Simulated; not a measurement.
# Collinear magnetic orders of SrMn2As2, part 2 of 2

Aim: find out whether SrMn2As2 carries moments, and which collinear order costs least.

Plane-wave spin-polarised DFT; first run at PBEsol; each input names its own settings.

So far, largest site moment (μB): step 2 (order 1, typed as ferro ++) 2.73; step 3 (order 2, typed as antiferro +−) 3.26; step 4 (start 3: antiferro q=(0,0,1/2) +−−+) 3.27.

## 5. Run 4 (antiferro q=(0,1/2,1/2) +−−+)

Level of this step: PBEsol; plane-wave spin-polarised DFT, collinear, default PAW files, self-consistent single point.

A self-consistent run from these starting moments shows which magnetic state they lead to.

This order needs a doubled cell of 10 atoms.

This run holds the same structure in another cell (b 4.076 → 8.153 Å, c 14.703 → 8.406 Å, α 90.0 → 61.0°, β 90.0 → 104.0°).

Input file input.yaml:

```yaml
crystal:
  lattice:
    - [4.0763099881, 0.0, 0.0]
    - [-4.0763099882, 7.0603760068, 0.0]
    - [-2.0381549941, 3.5301880034, 7.351467]
  atoms:
    - { symbol: Sr, position: [0.0, 0.0, 0.0] }
    - { symbol: Sr, position: [0.0, 0.5, 0.0] }
    - { symbol: Mn, position: [0.66666667, 0.972825165, 0.387683], spin: 3.5 }
    - { symbol: Mn, position: [0.66666667, 0.472825165, 0.387683], spin: -3.5 }
    - { symbol: Mn, position: [0.33333333, 0.027174835, 0.612317], spin: -3.5 }
    - { symbol: Mn, position: [0.33333333, 0.527174835, 0.612317], spin: 3.5 }
    - { symbol: As, position: [0.66666667, 0.807688165, 0.717957] }
    - { symbol: As, position: [0.66666667, 0.307688165, 0.717957] }
    - { symbol: As, position: [0.33333333, 0.192311835, 0.282043] }
    - { symbol: As, position: [0.33333333, 0.692311835, 0.282043] }
magnetization:
  spin_polarized: true
kpoints:
  mp_grid: { grid: [12, 12, 12] }
hamiltonian:
  xc: pbesol
scf:
  occupations: { method: fermi_dirac, width: 0.1 }
  lower_state_search: "off"
checkpoint:
  write: ground.run
  compress: false
  write_wavefunctions: false
  write_every: 100000
```

The run is started by

```bash
> dft run input.yaml --threads 4 --pin off --max-ram 15360MiB --backend cpu --events-out ev --progress --plain --runs-dir out
```

Numbers of over 12 decimals in the logs are rounded to 6 here.

The log of the run:

```text
[...]
Crystal: 10 atoms, lattice volume = 211.577 Å³
Basis set: ecut = 420 eV, 4117 PW (Γ)
Bands: 93, of which v1, the nominal top of the filled ones, is band 70 counted from 1 (69 counted from 0)
Symmetry: 4 space group operations
[...]
k-points: 476 of 1728
[...]
Starting moments: Σ|m| = 14 μB on 4 of 10 sites
[...]
Free energy (F): -41716.265790 eV
[...]
Internal energy: -41716.133404 eV  (E = F + TS)
E sigma→0 (E₀):  -41716.199597 eV
Entropy (-TS):   -0.132386 eV (-13.239 meV/atom)
Fermi energy:    10.831025 eV
[...]
[key lines of the parts left out:]
SCF converged after 13 iterations
Magnetization: 0.0000 μB (70.0000 up, 70.0000 down)
```

Elapsed: 2.4 min, on 4 threads of Arm Neoverse V2, shared host; peak memory 8.1 GiB.

The run ends antiferromagnetic, with moments up to 3.31 μB, 65.8 meV an atom below the first run in free energy.

## 6. Order 5, typed as antiferro q=(0,0,1/2) +−+−

The cell is doubled to 10 atoms to hold this order.

input.yaml, the sections that differ from step 5:

```yaml
crystal:
  lattice:
    - [4.0763099881, 0.0, 0.0]
    - [-2.0381549941, 3.5301880034, 0.0]
    - [0.0, 0.0, 14.702934]
  atoms:
    - { symbol: Sr, position: [0.0, 0.0, 0.0] }
    - { symbol: Sr, position: [0.0, 0.0, 0.5] }
    - { symbol: Mn, position: [0.66666667, 0.33333333, 0.1938415], spin: 3.5 }
    - { symbol: Mn, position: [0.66666667, 0.33333333, 0.6938415], spin: -3.5 }
    - { symbol: Mn, position: [0.33333333, 0.66666667, 0.3061585], spin: 3.5 }
    - { symbol: Mn, position: [0.33333333, 0.66666667, 0.8061585], spin: -3.5 }
    - { symbol: As, position: [0.66666667, 0.33333333, 0.3589785] }
    - { symbol: As, position: [0.66666667, 0.33333333, 0.8589785] }
    - { symbol: As, position: [0.33333333, 0.66666667, 0.1410215] }
    - { symbol: As, position: [0.33333333, 0.66666667, 0.6410215] }
kpoints:
  mp_grid: { grid: [12, 12, 3] }
# magnetization, hamiltonian, scf, checkpoint: as in step 5
```

The log of the run:

```text
[...]
Crystal: 10 atoms, lattice volume = 211.577 Å³
Basis set: ecut = 420 eV, 4129 PW (Γ)
Bands: 93, of which v1, the nominal top of the filled ones, is band 70 counted from 1 (69 counted from 0)
Symmetry: 12 space group operations
[...]
k-points: 50 of 432
[...]
Starting moments: Σ|m| = 14 μB on 4 of 10 sites
[...]
Free energy (F): -41715.696194 eV
[...]
Internal energy: -41715.420653 eV  (E = F + TS)
E sigma→0 (E₀):  -41715.558423 eV
Entropy (-TS):   -0.275541 eV (-27.554 meV/atom)
Fermi energy:    10.765730 eV
[...]
[key lines of the parts left out:]
SCF converged after 15 iterations
Magnetization: 0.0000 μB (70.0000 up, 70.0000 down)
```

Wall time 19 s (4 threads); peak memory 1.5 GiB; 76 s of CPU time.

The run ends antiferromagnetic, with moments up to 2.76 μB, 8.83 meV an atom below the first run in free energy.

## 7. Run 6 (antiferro q=(0,1/2,1/2) +−+−)

The cell is doubled to 10 atoms to hold this order.

input.yaml, the sections that differ from step 6:

```yaml
crystal:
  lattice:
    - [4.0763099881, 0.0, 0.0]
    - [-4.0763099882, 7.0603760068, 0.0]
    - [-2.0381549941, 3.5301880034, 7.351467]
  atoms:
    - { symbol: Sr, position: [0.0, 0.0, 0.0] }
    - { symbol: Sr, position: [0.0, 0.5, 0.0] }
    - { symbol: Mn, position: [0.66666667, 0.972825165, 0.387683], spin: 3.5 }
    - { symbol: Mn, position: [0.66666667, 0.472825165, 0.387683], spin: -3.5 }
    - { symbol: Mn, position: [0.33333333, 0.027174835, 0.612317], spin: 3.5 }
    - { symbol: Mn, position: [0.33333333, 0.527174835, 0.612317], spin: -3.5 }
    - { symbol: As, position: [0.66666667, 0.807688165, 0.717957] }
    - { symbol: As, position: [0.66666667, 0.307688165, 0.717957] }
    - { symbol: As, position: [0.33333333, 0.192311835, 0.282043] }
    - { symbol: As, position: [0.33333333, 0.692311835, 0.282043] }
kpoints:
  mp_grid: { grid: [12, 12, 12] }
# magnetization, hamiltonian, scf, checkpoint: as in step 6
```

The log of the run:

```text
[...]
Crystal: 10 atoms, lattice volume = 211.577 Å³
Basis set: ecut = 420 eV, 4117 PW (Γ)
Bands: 93, of which v1, the nominal top of the filled ones, is band 70 counted from 1 (69 counted from 0)
Symmetry: 4 space group operations
[...]
k-points: 476 of 1728
[...]
Starting moments: Σ|m| = 14 μB on 4 of 10 sites
[...]
Per-site moments (μB) at R_I (Å): [(-0.020250, 1.293822), (0.020250, 1.293822), (3.133819, 1.001549), (-3.133819, 1.001549), (3.133819, 1.001549), (-3.133819, 1.001549), (-0.030201, 1.001549), (0.030201, 1.001549), (-0.030201, 1.001549), (0.030201, 1.001549)]
Free energy (F): -41715.921019 eV
[...]
Internal energy: -41715.700213 eV  (E = F + TS)
E sigma→0 (E₀):  -41715.810616 eV
Entropy (-TS):   -0.220806 eV (-22.081 meV/atom)
Fermi energy:    10.767908 eV
[...]
[key lines of the parts left out:]
SCF converged after 14 iterations
Magnetization: 0.0000 μB (70.0000 up, 70.0000 down)
```

The job ended after 2.5 min (4 threads; peak memory 8.2 GiB; 9.8 min of CPU time).

The run ends antiferromagnetic, with moments up to 3.13 μB, 31.3 meV an atom below the first run in free energy.

## 8. Ranking

Lowest of the starts tried; no proof of the ground state. Ranking, by row:

```
                 typed order        final state  order kept  energy over the lowest (meV an atom)  energy (meV a magnetic atom)  largest moment (μB)  net moment (μB a cell)  atoms
                antiferro +-  antiferromagnetic         yes                                     0                             0                3.262                       0      5
  antiferro q=(0,0,1/2) +--+  antiferromagnetic         yes                                 3.789                         9.471                 3.27                       0     10
antiferro q=(0,1/2,1/2) +--+  antiferromagnetic         yes                                 31.34                         78.36                3.305                       0     10
antiferro q=(0,1/2,1/2) +-+-  antiferromagnetic         yes                                 65.82                         164.6                3.134                       0     10
  antiferro q=(0,0,1/2) +-+-  antiferromagnetic         yes                                  88.3                         220.8                2.759                       0     10
                    ferro ++      ferromagnetic         yes                                 97.14                         242.8                2.729                   5.774      5
```

## 9. Summary of results

```
lowest state found                : antiferromagnetic (typed antiferro +−)
largest site moment in that state : 3.26 μB
net moment a cell in that state   : 0 μB
next state                        : antiferromagnetic, 9.47 meV a magnetic atom higher
```

**Reading.** Of the runs that finished, the antiferromagnetic state from the start «antiferro +−» lies lowest, with moments up to 3.26 μB, 9.5 meV a magnetic atom below the next, another antiferromagnetic state. The moment on Mn2 and its copies runs from 2.73 to 3.31 μB over the orders, so it hangs on the order, and a model of rigid spins is rough.

To bear in mind: The k meshes of the cells are not all equivalent, which blurs small differences. Only free energies at a smearing of 0.1 eV are compared; with states at the Fermi level the differences shift at zero width. Only 6 distinct end states were reached, which is no proof of the ground state: further patterns and wavevectors are not in the ranking. Computed site moments are spin alone, inside a sphere; measured ones hold the orbital part as well. The cell is a computed entry of a database, at its computed volume; whether it is the phase that this substance takes at low temperature was not checked, so the results belong to this structure alone. The program's own search for lower states was off in the run that this rests on.

Comparison with the measured values:

```
        quantity  measured         PBEsol
moment (Mn) (μB)       3.6  3.26 (-9.4 %)
```

Measured values from arxiv:1605.02004 (2016).

**Verdict.** The moment is off by -9.4 %. No cell relaxation is part of this session.

[Logs and program files are shortened in this print: banners, set-up blocks, solver, clock and traceback lines can be left out without a mark of their own.]

[Logs are printed without paths, hosts, clocks, repeated set-up lines and the standing remarks that a program may print on its own settings, such as how far it seeks lower states.]

[Hosts, paths, dates, database ids (printed as entryN), source tags and the programs' standing remarks are cut or masked in the printed files.]

[Where a cell is said to come from a database of computed structures, the database is the Materials Project.]
